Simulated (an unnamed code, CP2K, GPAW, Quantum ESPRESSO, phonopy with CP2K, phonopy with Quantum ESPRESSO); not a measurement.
# NaCl (Fm-3m): frozen phonons in the unit cell

Aim: the zone-centre modes of NaCl (Fm-3m) from the forces on displaced atoms, in more than one program.

Calculated with the unnamed code; DFT PBEsol, scalar-relativistic, plane waves, PAW (first level).

The database entry behind the starting cell differs from later determinations by our own check (an axis about 0.4 % short against later determinations), so it need not match the best structure at ambient conditions.

## Step 1: Set-up

Symmetry: Fm-3m, No. 225, cubic system. Conventional cell: a = 5.620 Å, b = 5.620 Å, c = 5.620 Å, α = 90.00°, β = 90.00°, γ = 90.00°. Nearest to Na lie 6 Cl at 2.81 Å. Cl has 6 Na at 2.81 Å nearest. Farther neighbours and most contacts between anions are not listed.

## Step 2: A probe with smearing

A cheap run with smearing and empty bands tells whether the crystal has a gap, which sets the smearing width and the k meshes later on.

input.yaml

```yaml
crystal:
  lattice:
    - [-2.81, 0.0, 2.81]
    - [0.0, 2.81, 2.81]
    - [-2.81, 2.81, 0.0]
  atoms:
    - { symbol: Na, position: [0.0, 0.0, 0.0] }
    - { symbol: Cl, position: [0.5, 0.5, 0.5] }
kpoints:
  mp_grid: { grid: [6, 6, 6] }
hamiltonian:
  xc: pbesol
scf:
  occupations: { method: gaussian, width: 0.1 }
output:
  forces: true
  stress: true
  eigenvalues: true
```

The run is started by

```sh
$ dft run input.yaml --threads 2 --pin off --max-ram 5120MiB --backend cpu --events-out ev --progress --plain --runs-dir out
```

Numbers of over 12 decimals in the logs are rounded to 6 here.

Log:

```text
Engine: dft, x86_64-unknown-linux-gnu
Pseudopotentials: kind: paw
Pseudopotential: Na, paw, valence charge 9, recommended cutoff 420 eV (normal), Na.paw
Pseudopotential: Cl, paw, valence charge 7, recommended cutoff 420 eV (normal), Cl.paw
Functional definition: PBEsol
  exchange = pbesol_x
  correlation = pbesol_c
Crystal: 2 atoms, lattice volume = 44.376 Å³
Basis set: ecut = 420 eV, 893 PW (Γ), exchange–correlation on 54×54×54 points (8 copies of the dense FFT grid, shifted against one another)
Bands: 12, of which v1, the nominal top of the filled ones, is band 8 counted from 1 (7 counted from 0)
Symmetry: 48 space group operations
Space group: Fm-3m (ITA 225), of the structure as read, at distance tolerance 3.5e-5 Å
k-points: 16 of 216
Non-local potential: Na, projectors of the file, l = 0: 3, l = 1: 2, l = 2: 1
Non-local potential: Cl, projectors of the file, l = 0: 2, l = 1: 2, l = 2: 2
[...]
E_ewald      = -939.485157
  E_core_change = 0.133126  (= ΣΔE_core)
  E_smearing   = -0.000000  (= −TS)
  E_closure    = 0.000000  (closes the sum)
  Σ components = -2540.286310   (vs F -2540.286310, Δ=0.00e0)
--- Forces (eV/Å), atoms counted from 1 ---
  atom   1  Na     0.00000000     0.00000000     0.00000000
  atom   2  Cl    -0.00000000    -0.00000000    -0.00000000
  max |Σ_I F_I| component: 4.48e-30 eV/Å
--- Stress (GPa, compression-positive) ---
       -0.241818      -0.000000       0.000000
        0.000000      -0.241818       0.000000
       -0.000000       0.000000      -0.241818
  P = ⅓ Tr σ = -0.2418 GPa (-2.418 kbar)
--- Band table (eV; the first three rows and the last of 16) ---
  k-point 0: bands = [... 4 lower, -11.5362, 1.1292, 1.1292, 1.1292, 6.1038, 12.0356, 12.0356, 12.0356]
  k-point 1: bands = [... 4 lower, -11.4518, 0.5004, 1.0571, 1.0571, 6.9329, 11.2531, 12.3214, 12.3214]
  k-point 2: bands = [... 4 lower, -11.2753, -0.4637, 0.9198, 0.9198, 8.0240, 11.0895, 12.1491, 12.1491]
  k-point 15: bands = [... 4 lower, -11.1200, -0.3679, 0.1793, 0.3861, 9.4344, 9.8170, 11.4826, 13.0727]
[key lines of the parts left out:]
SCF converged after 6 iterations
Free energy (F): -2540.286310 eV
Fermi energy:    3.617598 eV
```

Wall time 0.26 s (2 threads of Intel Xeon 6975P-C (Granite Rapids), shared host); peak memory 0.33 GiB; 0.42 s of CPU time.

Worked out from the results:

| Item | Value |
| --- | --- |
| pressure | -0.2418 GPa |
| gap on the k-mesh | 4.975 eV |
| volume per atom | 22.19 Å³ |

A gap of 5.0 eV opens on this mesh, so the crystal is taken as an insulator; the start stands at -0.24 GPa.

## Step 3: Relaxing the cell and atoms

Harmonic phonons need atoms free of forces, and the cell at zero pressure is wanted, so the reference level first brings cell and atoms to rest.

input.yaml, the sections that differ from step 2:

```yaml
scf:
  occupations: { method: gaussian, width: 0.02 }
output:
  forces: true
  stress: true
  eigenvalues: true
  write_density: true
  write_potential: true
  elf: true
  volumetric_format: npy
relax:
  adjacent_minimum: "off"
  f_tol: 0.005
  max_steps: 80
  cell: { stress_tol: 0.05 }
# crystal, kpoints, hamiltonian: as in step 2
```

Log:

```text
[...]
Crystal: 2 atoms, lattice volume = 44.376 Å³
Basis set: ecut = 420 eV, 893 PW (Γ), exchange–correlation on 54×54×54 points (8 copies of the dense FFT grid, shifted against one another)
Bands: 12, of which v1, the nominal top of the filled ones, is band 8 counted from 1 (7 counted from 0)
Symmetry: 48 space group operations
[...]
k-points: 16 of 216
[...]
SCF iter   1: F=—  HF=-2540.289120 eV  |F-HF|=—  |Δ(HF+E_count)|=         —  Δρ=2.80e-3  dr2=3.68e-3  ethr=1.77e-3  ⟨swp⟩=6.0  Hψ=1127  notcnv=0
[...]
SCF iter   6: F=-2540.286310 eV  HF=-2540.286310 eV  |F-HF|=1.33e-8  |Δ(HF+E_count)|=   1.10e-7  Δρ=6.16e-6  dr2=3.11e-8  ethr=6.25e-10  ⟨swp⟩=8.4  Hψ=1191  notcnv=0
SCF 1 converged in 6 iterations: F = -2540.286310 eV  dr2 = 3.11e-8
  Residual-converged pass: ⟨swp⟩=1.0  Hψ=256  notcnv=0  max |occ|·‖R‖ = 7.0e-9 eV (tolerance 1.0e-8 eV)  dr2=3.11e-8  dr2_onsite=2.48e-10  max |Δocc| = 0.0e0
[...]
relax step   1: F+E_penalty+E_count = -2540.28630951 eV  Δ(F+E_penalty+E_count) = +0.000e0 eV  max|allowed force component| = 6.798e-30 eV/Å  Δτ_max = 0.0000 Å  P = -0.242 GPa  Ω = 44.376 Å³  (6 SCF iters, dr2 threshold 1.00e-7 eV, accepted)
[...]
relax step   2: F+E_penalty+E_count = -2540.28659768 eV  Δ(F+E_penalty+E_count) = -2.882e-4 eV  max|allowed force component| = 1.987e-29 eV/Å  Δτ_max = 0.0000 Å  P = -0.084 GPa  Ω = 44.098 Å³  energy of the carried Pulay correction = +3.881e-6 eV  (4 SCF iters, dr2 threshold 1.46e-7 eV, accepted)
[...]
relax step   4: F+E_penalty+E_count = -2540.28663201 eV  Δ(F+E_penalty+E_count) = +5.915e-6 eV  max|allowed force component| = 5.752e-30 eV/Å  Δτ_max = 0.0000 Å  P = +0.002 GPa  Ω = 43.950 Å³  stress off target by 2.03e-3 GPa  SCF on the basis re-selected at this cell (its energy is not comparable with the rows above)  (6 SCF iters)
basis re-selected at this cell: Δ(F+E_penalty+E_count) = +5.915e-6 eV, ΔP = +0.000 GPa vs the last step (what re-selecting the basis moved, of the pressure what is left beyond the Pulay correction that the steps carried, after the strain that the cell walked since its last selection, with what the two solves' SCF thresholds leave and, on support functions, any second-order correction that the steps lacked; it is no m [...]
SCF converged after 6 iterations
Free energy (F): -2540.286632 eV
[...]
Internal energy: -2540.286632 eV  (E = F + TS)
E sigma→0 (E₀):  -2540.286632 eV
Fermi energy:    3.708934 eV
[...]
--- Stress (GPa, compression-positive) ---
        0.002032      -0.000000       0.000000
       -0.000000       0.002032       0.000000
        0.000000       0.000000       0.002032
  P = ⅓ Tr σ = 0.0020 GPa (0.020 kbar)
--- Band table (eV; the first three rows and the last of 16) ---
  k-point 0: bands = [... 4 lower, -11.4845, 1.2035, 1.2035, 1.2035, 6.2142, 12.1177, 12.1177, 12.1177]
  k-point 1: bands = [... 4 lower, -11.3977, 0.5654, 1.1299, 1.1299, 7.0489, 11.3389, 12.4081, 12.4081]
  k-point 2: bands = [... 4 lower, -11.2160, -0.4133, 0.9899, 0.9899, 8.1280, 11.2087, 12.2433, 12.2433]
  k-point 15: bands = [... 4 lower, -11.0568, -0.3170, 0.2382, 0.4482, 9.5423, 9.8979, 11.6007, 13.1982]
--- Relaxed structure (3 steps of the walk, 3 accepted, 1 SCFs on fresh bases) ---
  F+E_penalty+E_count = -2540.28663201 eV   max|allowed force component| = 5.752e-30 eV/Å   (the final SCF, on the basis selected at the relaxed cell)
  cell:  # Å, volume = 43.9499 Å³
    - [-2.800975, 0, 2.800975]
    - [0, 2.800975, 2.800975]
    - [-2.800975, 2.800975, 0]
  atoms:
    - { symbol: Na, position: [0, 0, 0] }
    - { symbol: Cl, position: [0.500000, 0.500000, 0.500000] }
```

Elapsed: 0.91 s, on 2 threads; peak memory 0.34 GiB; 1.6 s of CPU time.

Step by step:

```
step  energy less that of the first step (eV)  largest force component (eV/Å)  pressure (GPa)  volume (Å³)
   1                                   0.0000                          0.0000           -0.24        44.38
   2                                  -0.0003                          0.0000           -0.08        44.10
   3                                  -0.0003                          0.0000            0.00        43.95
  4*                                  -0.0003                          0.0000            0.00        43.95
```

Relaxation steps marked * repeat the geometry before them on a plane-wave basis chosen anew for their cell, so energy and pressure can jump there.

Forces are held to the 48 operations that the run works with; a distortion that breaks them can't arise in this run.

```
conventional cell, symmetrised  before  after  change
                         a (Å)   5.620  5.602  -0.3 %
                         b (Å)   5.620  5.602  -0.3 %
                         c (Å)   5.620  5.602  -0.3 %
              volume (Å³/atom)   22.19  21.97  -1.0 %
```

Final coordinates:

```
Na Cl
1.0
    -2.80098    0.00000    2.80098
     0.00000    2.80098    2.80098
    -2.80098    2.80098    0.00000
Na Cl
1 1
Cartesian
  0.0000 0.0000 0.0000
  -2.8010 2.8010 2.8010
```

Numbers from this step:

* pressure: 0.002032 GPa
* gap on the k-mesh: 5.011 eV
* volume per atom: 21.97 Å³

## Step 4: Tight relaxation

Linear response wants forces and stress near zero, so the relaxation is tightened. Mesh or smearing change with it, which can move the cell a little.

input.yaml, the sections that differ from step 3:

```yaml
crystal:
  lattice:
    - [-2.8009754451, 0.0, 2.8009754451]
    - [0.0, 2.8009754451, 2.8009754451]
    - [-2.8009754451, 2.8009754451, 0.0]
  atoms:
    - { symbol: Na, position: [0.0, 0.0, 0.0] }
    - { symbol: Cl, position: [0.5, 0.5, 0.5] }
kpoints:
  mp_grid: { grid: [8, 8, 8] }
scf:
  occupations: { method: fixed }
relax:
  adjacent_minimum: "off"
  f_tol: 0.001
  max_steps: 60
  cell: { stress_tol: 0.01 }
# hamiltonian, output: as in step 3
```

Log:

```text
[...]
Crystal: 2 atoms, lattice volume = 43.950 Å³
Basis set: ecut = 420 eV, 869 PW (Γ), exchange–correlation on 54×54×54 points (8 copies of the dense FFT grid, shifted against one another)
Bands: 12, of which v1, the nominal top of the filled ones, is band 8 counted from 1 (7 counted from 0)
Symmetry: 48 space group operations
[...]
k-points: 29 of 512
[...]
SCF iter   1: F=—  HF=-2540.289513 eV  |F-HF|=—  |Δ(HF+E_count)|=         —  Δρ=2.86e-3  dr2=3.86e-3  ethr=1.77e-3  ⟨swp⟩=4.9  Hψ=1763  notcnv=0  defer=45
[...]
SCF iter   7: F=-2540.286662 eV  HF=-2540.286662 eV  |F-HF|=1.97e-9  |Δ(HF+E_count)|=   2.19e-8  Δρ=2.14e-6  dr2=3.71e-9  ethr=6.25e-10  ⟨swp⟩=9.3  Hψ=2155  notcnv=0
SCF 1 converged in 7 iterations: F = -2540.286662 eV  dr2 = 3.71e-9
[...]
relax step   1: F+E_penalty+E_count = -2540.28666153 eV  Δ(F+E_penalty+E_count) = +0.000e0 eV  max|allowed force component| = 2.810e-29 eV/Å  Δτ_max = 0.0000 Å  P = +0.002 GPa  Ω = 43.950 Å³  (7 SCF iters, dr2 threshold 1.00e-7 eV, accepted)
[...]
SCF 2 converged in 7 iterations: F = -2540.286662 eV  dr2 = 5.71e-13
relax step   2: F+E_penalty+E_count = -2540.28666153 eV  Δ(F+E_penalty+E_count) = -1.263e-9 eV  max|allowed force component| = 4.023e-29 eV/Å  Δτ_max = 0.0000 Å  P = +0.001 GPa  Ω = 43.950 Å³  stress off target by 1.45e-3 GPa  SCF on the basis re-selected at this cell (its energy is not comparable with the rows above)  (7 SCF iters)
basis re-selected at this cell: Δ(F+E_penalty+E_count) = -1.263e-9 eV, ΔP = -0.000 GPa vs the last step (what re-selecting the basis moved, of the pressure what is left beyond the Pulay correction that the steps carried, after the strain that the cell walked since its last selection, with what the two solves' SCF thresholds leave and, on support functions, any second-order correction that the steps lacked; it is no m [...]
SCF converged after 7 iterations
Free energy (F): -2540.286662 eV
[...]
Internal energy: -2540.286662 eV  (E = F + TS)
E sigma→0 (E₀):  -2540.286662 eV
Fermi energy:    1.203479 eV
[...]
--- Stress (GPa, compression-positive) ---
        0.001450      -0.000000      -0.000000
       -0.000000       0.001450       0.000000
        0.000000       0.000000       0.001450
  P = ⅓ Tr σ = 0.0014 GPa (0.014 kbar)
--- Band table (eV; the first three rows and the last of 29) ---
  k-point 0: bands = [... 4 lower, -11.4846, 1.2035, 1.2035, 1.2035, 6.2142, 12.1177, 12.1177, 12.1177]
  k-point 1: bands = [... 4 lower, -11.4340, 0.8109, 1.1600, 1.1600, 6.7262, 11.5801, 12.3139, 12.3139]
  k-point 2: bands = [... 4 lower, -11.3083, 0.0429, 1.0587, 1.0587, 7.7004, 11.0611, 12.4221, 12.4221]
  k-point 28: bands = [... 4 lower, -11.0522, -0.0553, -0.0553, 0.4077, 9.9991, 10.7471, 10.7471, 12.4767]
--- Relaxed structure (1 steps of the walk, 1 accepted, 1 SCFs on fresh bases) ---
[...]
cell:  # Å, volume = 43.9499 Å³
    - [-2.8009754451, 0.0, 2.8009754451]
    - [0.0, 2.8009754451, 2.8009754451]
    - [-2.8009754451, 2.8009754451, 0.0]
  atoms:
    - { symbol: Na, position: [0.0, 0.0, 0.0] }
    - { symbol: Cl, position: [0.500000, 0.500000, 0.500000] }
```

Run time: 0.75 s. Hardware: 2 threads; peak memory 0.33 GiB.

Little changed from the start: no atom moved by 0.005 Å and no cell edge by 0.1 %.

Worked out from the results:

- pressure: 0.001450 GPa

The pressure is down to 0.001 GPa, small enough for phonons.

## Step 5: Linear response in the unnamed code

Linear response needs no supercell and no finite shift, so it serves as the reference. The response to a field is asked too, for the Born charges and infrared strengths.

input.yaml, the sections that differ from step 4:

```yaml
output:
  eigenvalues: true
phonons:
  method: dfpt
  dielectric: true
  rigid_motions: translations
# crystal, kpoints, hamiltonian, scf: as in step 4
# relax: removed
```

Log:

```text
[...]
Crystal: 2 atoms, lattice volume = 43.950 Å³
Basis set: ecut = 420 eV, 869 PW (Γ), exchange–correlation on 54×54×54 points (8 copies of the dense FFT grid, shifted against one another)
Bands: 12, of which v1, the nominal top of the filled ones, is band 8 counted from 1 (7 counted from 0)
Symmetry: 48 space group operations
k-points: 59 of 512 (irreducible under 8 space group operations, time reversal used)
[...]
SCF iter   1: F=—  HF=-2540.289549 eV  |F-HF|=—  |Δ(HF+E_count)|=         —  Δρ=2.85e-3  dr2=3.85e-3  ethr=1.77e-3  ⟨swp⟩=4.9  Hψ=3591  notcnv=0  defer=98
[...]
SCF iter   8: F=-2540.286662 eV  HF=-2540.286662 eV  |F-HF|=5.73e-11  |Δ(HF+E_count)|=   1.47e-9  Δρ=3.37e-7  dr2=8.92e-11  ethr=1.00e-12  ⟨swp⟩=6.0  Hψ=4287  notcnv=0
SCF 1 converged in 8 iterations: F = -2540.286662 eV  dr2 = 8.92e-11
[...]
DFPT response loops at Γ: preconditioner auto → none (the input reference at scf.mixing.eps_inf says where Resta's filter doesn't serve); β = 0.50; Broyden in place of MSR1
SCF converged after 8 iterations
Free energy (F): -2540.286662 eV
[...]
Internal energy: -2540.286662 eV  (E = F + TS)
E sigma→0 (E₀):  -2540.286662 eV
Fermi energy:    1.203491 eV
[...]
--- Band table (eV; the first three rows and the last of 59) ---
  k-point 0: bands = [... 4 lower, -11.4846, 1.2035, 1.2035, 1.2035, 6.2142, 12.1177, 12.1177, 12.1177]
  k-point 1: bands = [... 4 lower, -11.4340, 0.8109, 1.1601, 1.1601, 6.7262, 11.5801, 12.3139, 12.3139]
  k-point 2: bands = [... 4 lower, -11.3083, 0.0429, 1.0587, 1.0587, 7.7004, 11.0611, 12.4221, 12.4221]
  k-point 58: bands = [... 4 lower, -11.0710, -0.5542, 0.5741, 0.5741, 8.6713, 9.0376, 12.4752, 16.0051]
--- Phonons (Γ-DFPT): 2 representative perturbations + reference, on 59 of 512 k-points (Σ response iterations 6) ---
  k mesh reduced under 8 symmetry operations, with k and −k counted as one. Each operation leaves every solved perturbation unchanged. A smaller set is not considered because the run solves the response to a homogeneous field
  ASR residual: 3.767e-4 → 0.000e0 eV/Å²; symmetrization residual: 3.408e-6 eV/Å²
  ASR residual per site (eV/Å²): 2.03e-5 3.77e-4
  Γ frequencies (cm⁻¹): 0.00 0.00 0.00 166.37 166.37 166.37
  ε∞ (high-frequency dielectric tensor):
        2.566207    -0.000000     0.000000
        0.000000     2.566207    -0.000000
        0.000000    -0.000000     2.566207
  ε⁰ (static dielectric tensor: ions relaxed, cell fixed):
        6.023564    -0.000000     0.000000
        0.000000     6.023564     0.000000
        0.000000     0.000000     6.023564
  ε⁰ − ε∞ (ionic part):
        3.457357    -0.000000     0.000000
       -0.000000     3.457357     0.000000
        0.000000     0.000000     3.457357
  softest optical mode at Γ: 166.37 cm⁻¹; the repairs (sum rule, projections) moved no ω² at Γ by more than (1.77 cm⁻¹)²
  Born effective charges Z* (e; rows j = field, columns β = displacement):
    site 0:
         1.09181   -0.00000   -0.00000
         0.00000    1.09181    0.00000
         0.00000    0.00000    1.09181
    site 1:
        -1.09181    0.00000    0.00000
        -0.00000   -1.09181    0.00000
        -0.00000    0.00000   -1.09181
  Z* charge neutrality: 1.901e-5 e pre-enforcement
  k-mesh period / interband length: 31.7 Å / 1.31 Å = 24.15 at k = (0.0000, 0.0000, 0.0000), direct gap 5.011 eV — 14 or more, which is no proof of convergence
  optical modes at Γ without the LO–TO term, one row a degenerate level:
      ω (cm⁻¹)  modes    IR ((D/Å)²/amu)
        166.37      3             5.9161
  optical modes at Γ + LO–TO along q̂ = [1.0000, 0.0000, 0.0000]:
      ω (cm⁻¹)  modes    IR ((D/Å)²/amu)
        166.37      2             3.9440
        254.90      1             1.9720
  optical modes at Γ + LO–TO along q̂ = [0.0000, 1.0000, 0.0000]:
      ω (cm⁻¹)  modes    IR ((D/Å)²/amu)
        166.37      2             3.9440
        254.90      1             1.9720
  optical modes at Γ + LO–TO along q̂ = [0.0000, 0.0000, 1.0000]:
      ω (cm⁻¹)  modes    IR ((D/Å)²/amu)
        166.37      2             3.9440
        254.90      1             1.9720
```

Run time: 3.8 s. Hardware: 2 threads; peak memory 0.45 GiB; 7.1 s of CPU time.

Worked out from the results:

```
sum-rule residual before enforcement             : 3.77e-4 eV/Å²
miss of the charge sum rule                      : 1.90e-5 e
highest optical zone-centre mode (no LO-TO term) : 166.4 cm⁻¹
lowest optical zone-centre mode                  : 166.4 cm⁻¹
mean high-frequency dielectric constant          : 2.566
largest Born charge in size (third of the trace) : 1.092 e
mean static dielectric constant                  : 6.024
highest mode moved by the LO-TO term             : 254.9 cm⁻¹
```

No LO-TO term; unit eigenvectors of the mass-weighted matrix. Modes at Γ, with each element's share of the kinetic energy:

```csv
mode,frequency (cm⁻¹),symmetry,Na %,Cl %
1,0.0,T1u,39,61
2,0.0,T1u,39,61
3,0.0,T1u,39,61
4,166.4,T1u,61,39
5,166.4,T1u,61,39
6,166.4,T1u,61,39
```

Displacements in mode 4 (166.4 cm⁻¹), the largest set to 1:
```
Na1  0.00 -0.76  1.00
Cl2  0.00  0.49 -0.65
```

Transverse modes. Lines of the infrared spectrum (strongest = 100):

```
position (cm⁻¹)  label  IR intensity ((D/Å)²/amu), degenerate modes summed, relative
            166    T1u                                                           100
```

The lowest optical mode at Γ lies at 166 cm⁻¹.

[end of part 1 of 2]

[Host names and launcher messages were left out of these logs when they were recorded.]

[Logs are printed without paths, hosts, clocks, repeated set-up lines and the standing remarks that a program may print on its own settings, such as how far it seeks lower states.]

[Hosts, paths, dates, database ids (printed as entryN), source tags and the programs' standing remarks are cut or masked in the printed files.]

[This study's Quantum ESPRESSO runs used version 7.5.]
